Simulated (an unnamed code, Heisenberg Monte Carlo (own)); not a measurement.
**From J_ij to an ordering temperature, by hand: Sr2NiWO6**

Task: from a short table of exchange couplings for Sr2NiWO6, derive the molecular field and what follows from it.

Calculated with the unnamed code; PBE with U = 6 eV on Ni d; plane-wave spin-polarised DFT, collinear, default PAW files, exchange couplings from one run's states.

Experimental background.

“Type-II antiferromagnetic ordering in double perovskite oxide Sr2NiWO6” (2023, arxiv:2303.14370) reports for Sr2NiWO6, tetragonal B-site ordered double perovskite, by dc magnetic susceptibility at 1 T (solid-state synthesised polycrystal): ordering temperature (Neel temperature) 56 ± 1 K.

**1. Starting point**

The structure is tetragonal, space group I4/m (No. 87). Conventional cell: a = 5.557 Å, b = 5.557 Å, c = 7.913 Å, α = 90.00°, β = 90.00°, γ = 90.00°. Nearest to Sr lie 12 O at 2.62 to 2.97 Å. Ni has 6 O at 2.02 to 2.04 Å nearest. Nearest to W lie 6 O at 1.92 to 1.94 Å. Nearest to O lie 1 W at 1.92 Å and 1 Ni at 2.04 Å and 4 Sr at 2.62 to 2.97 Å. O has 1 W at 1.94 Å and 1 Ni at 2.02 Å and 4 Sr at 2.78 Å nearest. Farther neighbours and most contacts between anions are not listed.

**2. Given**

The input, input.yaml:

```yaml
crystal:
  lattice:
    - [-2.77855, 2.77855, 3.95655]
    - [5.5571, -5.5571, 7.9131]
    - [2.77855, 2.77855, -3.95655]
  atoms:
    - { symbol: Sr, position: [0.75, 0.125, 0.5] }
    - { symbol: Sr, position: [0.75, 0.625, 0.5] }
    - { symbol: Sr, position: [0.25, 0.375, 0.5] }
    - { symbol: Sr, position: [0.25, 0.875, 0.5] }
    - { symbol: Ni, position: [0.0, 0.0, 0.0], spin: 1.7 }
    - { symbol: Ni, position: [0.0, 0.5, 0.0], spin: -1.7 }
    - { symbol: W, position: [0.5, 0.25, 0.0] }
    - { symbol: W, position: [0.5, 0.75, 0.0] }
    - { symbol: O, position: [0.227, 0.1445, 0.516] }
    - { symbol: O, position: [0.227, 0.6445, 0.516] }
    - { symbol: O, position: [0.289, 0.3865, 0.062] }
    - { symbol: O, position: [0.289, 0.8865, 0.062] }
    - { symbol: O, position: [0.773, 0.3555, 0.484] }
    - { symbol: O, position: [0.773, 0.8555, 0.484] }
    - { symbol: O, position: [0.711, 0.1135, 0.938] }
    - { symbol: O, position: [0.711, 0.6135, 0.938] }
    - { symbol: O, position: [0.255, 0.1275, 0.0] }
    - { symbol: O, position: [0.255, 0.6275, 0.0] }
    - { symbol: O, position: [0.745, 0.3725, 0.0] }
    - { symbol: O, position: [0.745, 0.8725, 0.0] }
magnetization:
  spin_polarized: true
kpoints:
  mp_grid: { grid: [6, 3, 6] }
  band_path:
    path:
      - [0.0, 0.0, 0.0]
      - [0.0, 0.5, 0.0]
      - [-0.5, -0.5, 0.5]
      - [0.0, 0.0, 0.0]
      - [0.5, -0.5, 0.0]
      - [0.0, -0.5, 0.5]
      - [0.0, 0.0, 0.0]
    npoints: 11
hamiltonian:
  xc: pbe
  hubbard:
    sites: [{ species: Ni, l: d, u_eff: 6.0, starting_ns: occupation_matrices }]
scf:
  occupations: { method: fermi_dirac, width: 0.1 }
  lower_state_search: "off"
output:
  write_bands: true
  eigenstates:
    nscf_kmesh: { grid: [6, 3, 6] }
    top_band: c176
    exchange_couplings: { magnetic: [{ species: Ni }] }
checkpoint:
  read: ground.run
```

Launch:

```bash
$ dft run input.yaml --threads 4 --pin off --max-ram 15360MiB --backend cpu --events-out ev --progress --plain --runs-dir out
```

Numbers of over 12 decimals in the logs are rounded to 6 here.

The program printed:

```text
[...]
k-point 1 ↑: bands = [... 84 lower, 9.9558, 9.9958, 10.0050, 10.1575, 13.5223, 13.6418, 13.7153, 13.7712, ... 18 higher]
  k-point 2 ↑: bands = [... 84 lower, 9.8238, 9.8687, 9.9848, 10.1355, 13.4439, 13.6800, 13.7196, 13.9040, ... 18 higher]
  k-point 55 ↓: bands = [... 84 lower, 9.7962, 9.9571, 10.0323, 10.0653, 13.4852, 13.6464, 13.8237, 13.9079, ... 18 higher]
Occupation matrices written to <dir>
[key lines of the parts left out:]
SCF converged after 16 iterations
Magnetization: -0.0000 μB (88.0000 up, 88.0000 down)
Free energy (F): -53449.495971 eV
Fermi energy:    11.819435 eV
```

It took 23 min on 4 threads of Arm Neoverse V2, shared host; peak memory 5.3 GiB; 1.5 h of CPU time.

This run about the antiferromagnetic state, at constrained moments, gave the couplings below. The convention is E = −Σ J_ij e_i·e_j over ordered pairs of unit vectors, so every pair counts twice and J > 0 favours parallel moments. The Ni atoms that carry the moments see the same couplings, so one of them stands for all; s is +1 for neighbours whose moment is parallel in this state and −1 for opposed ones.

| distance (Å) | neighbours z | s | J (meV) |
| --- | --- | --- | --- |
| 5.56 | 2 | +1 | -0.0714 |
| 5.56 | 2 | -1 | -0.0774 |
| 5.58 | 4 | +1 | -0.036 |
| 5.58 | 4 | -1 | -0.0421 |
| 7.86 | 4 | -1 | -1.03 |
| 7.91 | 2 | -1 | -1.13 |

Shells beyond 7.91 Å are left out: from this cut on the running sum stays, over the next shells, within 2.5 % of the sum out to 11.1 Å, so closeness to the program's value is partly built in; the exercise shows the formula.

**3. The molecular field**

In mean field each spin sees h = 2 J₀ m along its own direction, with J₀ = Σ z s J (the 2 comes from counting each pair twice). For classical unit spins m = coth x − 1/x with x = h/k_BT, which is x/3 for small x, so order sets in at k_BT = 2 J₀/3.

| distance (Å) | z × s × J | term (meV) | running J₀ (meV) | 2 J₀/3k_B (K) |
| --- | --- | --- | --- | --- |
| 5.56 | 2 × (+1) × (-0.0714) | -0.143 | -0.143 | -1.10 |
| 5.56 | 2 × (-1) × (-0.0774) | 0.155 | 0.0120 | 0.0928 |
| 5.58 | 4 × (+1) × (-0.036) | -0.144 | -0.132 | -1.02 |
| 5.58 | 4 × (-1) × (-0.0421) | 0.168 | 0.0364 | 0.282 |
| 7.86 | 4 × (-1) × (-1.03) | 4.12 | 4.16 | 32.2 |
| 7.91 | 2 × (-1) × (-1.13) | 2.26 | 6.42 | 49.6 |

With k_B = 0.08617 meV/K: T = 2 × 6.416 / (3 × 0.08617) = 49.6 K. The program, summing all shells, gives 49.5 K.

**4. Energies of other orders**

The energy of a collinear order is −Σ z s J a spin, with the signs s of that order. Summed by program over every pair out to 11.1 Å, against the free energies of self-consistent runs at a smearing of 0.1 eV (meV a magnetic atom, above «antiferro q=(0,1/2,0) +−»; q in fractions of the reciprocal vectors of the smallest cell):

| typed order | from the couplings | self-consistent | largest moment (μB) |
| --- | --- | --- | --- |
| antiferro q=(0,0,1/2) +− | 12.5 | 12.6 | 1.71 |
| antiferro q=(1/2,1/2,1/2) +− | 12.8 | 12.9 | 1.71 |
| ferro + | 13.4 | 13.6 | 1.71 |

**5. Outcome**

* J₀ from the table: 6.42 meV
* mean-field temperature by hand: 49.6 K
* mean-field temperature of the program: 49.5 K

In words: The table gives J₀ = 6.42 meV and a mean-field temperature of 49.6 K, 0.37 % from the program's value. Summed by distance, the neighbours at 7.86 Å support the order most, with 4.12 meV. The couplings miss the energies of the other orders by up to 2 %; leaving out the last 1 Å of pairs moves the sums by under 0.01 meV. Fluctuations lower the estimate: 33.6 K by Monte Carlo (own code), smoothed heat-capacity peak and 24.3 K by its susceptibility peak, against 49.5 K in mean field. Possible causes of the miss against experiment: the U used is a customary value; classical spins order lower than quantum ones.

What this leaves open: The temperatures are classical; the common factor (S+1)/S = 2 would raise each of them, so which level comes nearest to experiment can rest on a cancellation. On simple test lattices, Monte Carlo cells of this size put the heat-capacity peak about 5 % under the transition. This exercise is set only for crystals whose listed pairs give the program's mean-field value within 4 %, so that agreement is no test of the method. Temperatures are for classical spins of fixed length. The cell is a database entry; whether it is the phase that this substance takes at low temperature was not checked, so the results belong to this structure alone. The program's own search for lower states was off in the run that this rests on.

Computed beside measured:

| quantity | measured | mean field, by hand | Monte Carlo (own code), smoothed heat-capacity peak | its susceptibility peak |
| --- | --- | --- | --- | --- |
| ordering temperature (K) | 56 | 50 (-11.4 %) | 34 (-39.9 %) | 24 (-56.6 %) |

Measured values from arxiv:2303.14370 (2023).

**Verdict.** For the ordering temperature, of the levels listed nearest comes mean field, by hand (-11.4 %, good agreement) and farthest its susceptibility peak (-56.6 %, a clear miss). No cell relaxation is part of this session.

[Logs and program files are shortened in this print: banners, set-up blocks, solver, clock and traceback lines can be left out without a mark of their own.]

[Logs are printed without paths, hosts, clocks, repeated set-up lines and the standing remarks that a program may print on its own settings, such as how far it seeks lower states.]

[Hosts, paths, dates, database ids (printed as entryN), source tags and the programs' standing remarks are cut or masked in the printed files.]

[Where a cell is said to come from a database of computed structures, the database is the Materials Project.]
